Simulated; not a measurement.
# Formation energy and levels of the vacancy V_B in BP (F-43m)

Charge states of V_B in BP (F-43m), set against the band edges. Model: a cell of 64 host atoms with 1 B taken out.

Method: place-levels on r2SCAN runs: charge-transition levels and formation energies with image-charge correction and potential alignment at the atomic sites; PAW set soft_1.

## (1) The structure

The cell holds 63 atoms: 31 B and 32 P. Cell: a = 9.073 Å, b = 9.073 Å, c = 9.073 Å, α = 90.0°, β = 90.0°, γ = 90.0°. It derives from BP (space group F-43m). Nearest the centre at fractional (0.500, 0.500, 0.500): P16 at 1.96 Å, P23 at 1.96 Å, P60 at 1.96 Å, P38 at 1.96 Å, B57 at 3.21 Å, B59 at 3.21 Å, B58 at 3.21 Å, B28 at 3.21 Å.

Structure file:

```xyz
63
Lattice="9.0727 0.0000 0.0000 0.0000 0.0000 -9.0727 0.0000 9.0727 0.0000" Properties=species:S:1:pos:R:3 pbc="T T T"
B     0.0000    0.0000    0.0000
B     0.0000    2.2682   -2.2682
B     2.2682    2.2682    0.0000
B     2.2682    0.0000   -2.2682
P     1.1341    1.1341   -1.1341
P     1.1341    3.4023   -3.4023
P     3.4023    3.4023   -1.1341
P     3.4023    1.1341   -3.4023
B     0.0000    4.5364    0.0000
B     0.0000    6.8046   -2.2682
B     2.2682    6.8046    0.0000
B     2.2682    4.5364   -2.2682
P     1.1341    5.6705   -1.1341
P     1.1341    7.9386   -3.4023
P     3.4023    7.9386   -1.1341
P     3.4023    5.6705   -3.4023
B     0.0000    0.0000   -4.5364
B     0.0000    2.2682   -6.8046
B     2.2682    2.2682   -4.5364
B     2.2682    0.0000   -6.8046
P     1.1341    1.1341   -5.6705
P     1.1341    3.4023   -7.9386
P     3.4023    3.4023   -5.6705
P     3.4023    1.1341   -7.9386
B     0.0000    4.5364   -4.5364
B     0.0000    6.8046   -6.8046
B     2.2682    6.8046   -4.5364
B     2.2682    4.5364   -6.8046
P     1.1341    5.6705   -5.6705
P     1.1341    7.9386   -7.9386
P     3.4023    7.9386   -5.6705
P     3.4023    5.6705   -7.9386
B     4.5364    0.0000    0.0000
B     4.5364    2.2682   -2.2682
B     6.8046    2.2682    0.0000
B     6.8046    0.0000   -2.2682
P     5.6705    1.1341   -1.1341
P     5.6705    3.4023   -3.4023
P     7.9386    3.4023   -1.1341
P     7.9386    1.1341   -3.4023
B     4.5364    4.5364    0.0000
B     4.5364    6.8046   -2.2682
B     6.8046    6.8046    0.0000
B     6.8046    4.5364   -2.2682
P     5.6705    5.6705   -1.1341
P     5.6705    7.9386   -3.4023
P     7.9386    7.9386   -1.1341
P     7.9386    5.6705   -3.4023
B     4.5364    0.0000   -4.5364
B     4.5364    2.2682   -6.8046
B     6.8046    2.2682   -4.5364
B     6.8046    0.0000   -6.8046
P     5.6705    1.1341   -5.6705
P     5.6705    3.4023   -7.9386
P     7.9386    3.4023   -5.6705
P     7.9386    1.1341   -7.9386
B     4.5364    6.8046   -6.8046
B     6.8046    6.8046   -4.5364
B     6.8046    4.5364   -6.8046
P     5.6705    5.6705   -5.6705
P     5.6705    7.9386   -7.9386
P     7.9386    7.9386   -5.6705
P     7.9386    5.6705   -7.9386
```

Screening for the image-charge correction: ε∞ = 9.31, ε0 = 9.42, computed on the host (DFPT, PBEsol, on the r2SCAN cell), and a cell off the functional's own equilibrium shifts the ionic part.

The cell's shortest repeat is 9.1 Å.

## (2) The runs of each charge state

A transition level is the Fermi level at which two charge states cost the same, so each charge needs its own total energy, at its own relaxed structure.

Each atom starts 0.05 Å or so off its site in a random direction: a symmetric start keeps its symmetry, and would miss off-centre moves and Jahn–Teller distortions. Forces are taken at one point at (¼, ¼, ¼). The cell holds 3 electrons more than the neutral one, with a uniform background that keeps it neutral on the whole.

The sampling was tested on the host first: at the k-points planned (1x1x1 shifted 0.25 0.25 0.25) its energy lies 0.000 eV an atom from the dense-mesh value, under the bound of 0.02 eV set for this test; that bounds the host's error, not the defect's.

One of the inputs; charge, spin and start change from state to state.

qm3.relax/input.yaml reads:

```yaml
crystal:
  lattice:
    - [4.53637082, 0.0, 0.0]
    - [0.0, 0.0, -4.53637082]
    - [0.0, 4.53637082, 0.0]
  atoms:
    - { symbol: B, position: [0.0, 0.0, 0.0] }
    - { symbol: B, position: [0.0, 0.5, 0.5] }
    - { symbol: B, position: [0.5, 0.0, 0.5] }
    - { symbol: B, position: [0.5, 0.5, 0.0] }
    - { symbol: P, position: [0.25, 0.25, 0.25] }
    - { symbol: P, position: [0.25, 0.75, 0.75] }
    - { symbol: P, position: [0.75, 0.25, 0.75] }
    - { symbol: P, position: [0.75, 0.75, 0.25] }
  supercell: [2, 2, 2]
  defects: [{ vacancy: 56 }]
total_charge: -3
basis:
  ecutwfc: 500
  xc_grid: 2
hamiltonian:
  xc: r2scan
  pseudopotentials: { kind: paw, paw: { folder: soft_1 } }
kpoints:
  mp_grid: { grid: [1, 1, 1], shift: [0.25, 0.25, 0.25] }
scf:
  occupations: { method: fixed }
  max_iter: 100
output:
  forces: true
  charged_corrections: { epsilon: 9.31, static_epsilon: 9.42 }
relax:
  f_tol: 0.02
  max_steps: 80
  random_displacement: { amplitude: 0.05, seed: 5514 }
checkpoint:
  write: "../qm3.relax.run"
  compress: false
  write_wavefunctions: true
  write_every: 100000
```

Started as:

```console
$ dft run input.yaml --threads 4 --pin off --max-ram 7536MiB --backend cpu --events-out ev --progress --plain --runs-dir out
```

Defect states can disperse in a cell of this size, so the energy is taken again at a 2×2×2 shifted mesh, on the relaxed structure.

The run of this state that the levels use, under r2SCAN:

qm3.point/input.yaml reads:

```yaml
crystal:
  checkpoint: "../qm3.relax.run"
  host: checkpoint
total_charge: -3
basis:
  ecutwfc: 500
  xc_grid: 2
hamiltonian:
  xc: r2scan
  pseudopotentials: { kind: paw, paw: { folder: soft_1 } }
kpoints:
  mp_grid: { grid: [2, 2, 2], shift: [0.5, 0.5, 0.5] }
scf:
  occupations: { method: fermi_dirac, width: 0.01 }
  max_iter: 100
output:
  forces: true
  eigenvalues: true
  charged_corrections:
    epsilon: 9.31
    static_epsilon: 9.42
    defect_position: [0.5, 0.5, 0.5]
  eigenstates: { localisation: true }
  populations: true
checkpoint:
  read: "../qm3.relax.run"
  write: "../qm3.point.run"
  compress: false
  write_wavefunctions: false
  write_every: 100000
```

Relaxations under r2SCAN at one point at (¼, ¼, ¼); times on 4 threads of Intel Xeon 6975P-C (Granite Rapids), shared host:

```csv
charge,moment (μB),occupations,outcome,steps,largest displacement against the far atoms (Å),time
−3,0,fixed,converged,5,0.12,25 s
−2,1,fixed,converged,7,0.07,93 s
−1,0,fixed,converged,6,0.10,34 s
0,1,fixed,converged,9,0.09,1.8 min
+1,0,fixed,converged,7,0.11,32 s
−1,2,fixed,converged,4,0.03,46 s
+1,2,fixed,converged,9,0.10,89 s
```

Single points under r2SCAN at a 2×2×2 shifted mesh; times on 4 threads of Intel Xeon 6975P-C (Granite Rapids), shared host:

```csv
charge,moment (μB),occupations,outcome,time
−3,0,fermi-dirac,converged,21 s
−2,1,fermi-dirac,converged,90 s
−1,0,fermi-dirac,converged,27 s
0,1,fermi-dirac,converged,72 s
+1,0,fermi-dirac,converged,25 s
−1,2,fermi-dirac,converged,64 s
+1,2,fermi-dirac,converged,71 s
```

Distances (Å) from the ideal centre to the nearest atoms after relaxation with r2SCAN:

```
charge  moment (μB)      1.      2.      3.      4.      5.      6.
    −3            0  P 1.84  P 1.91  P 1.91  P 1.92  B 3.17  B 3.18
    −2            1  P 1.89  P 1.92  P 1.93  P 1.94  B 3.15  B 3.16
    −1            0  P 1.91  P 1.93  P 1.93  P 1.95  B 3.15  B 3.15
    −1            2  P 1.93  P 1.97  P 1.97  P 1.98  B 3.18  B 3.18
     0            1  P 1.93  P 1.99  P 1.99  P 2.03  B 3.18  B 3.18
    +1            0  P 1.94  P 1.98  P 2.05  P 2.06  B 3.16  B 3.17
    +1            2  P 2.01  P 2.02  P 2.02  P 2.06  B 3.18  B 3.18
```

[end of part 1 of 2]

[Logs are printed without paths, hosts, clocks, repeated set-up lines and the standing remarks that a program may print on its own settings, such as how far it seeks lower states.]

[Hosts, paths, dates, database ids (printed as entryN), source tags and the programs' standing remarks are cut or masked in the printed files.]

[Where a table of states has a column of steps, it counts the stored structures, which are thinned; the runs took as many ionic steps or more.]

[A defect's name tells the site on which it was built; relaxed atoms can leave that site.]

[For some hosts the program warned that the k-mesh of the response run may be too coarse for force constants and the static dielectric constant; such warnings are not shown here.]
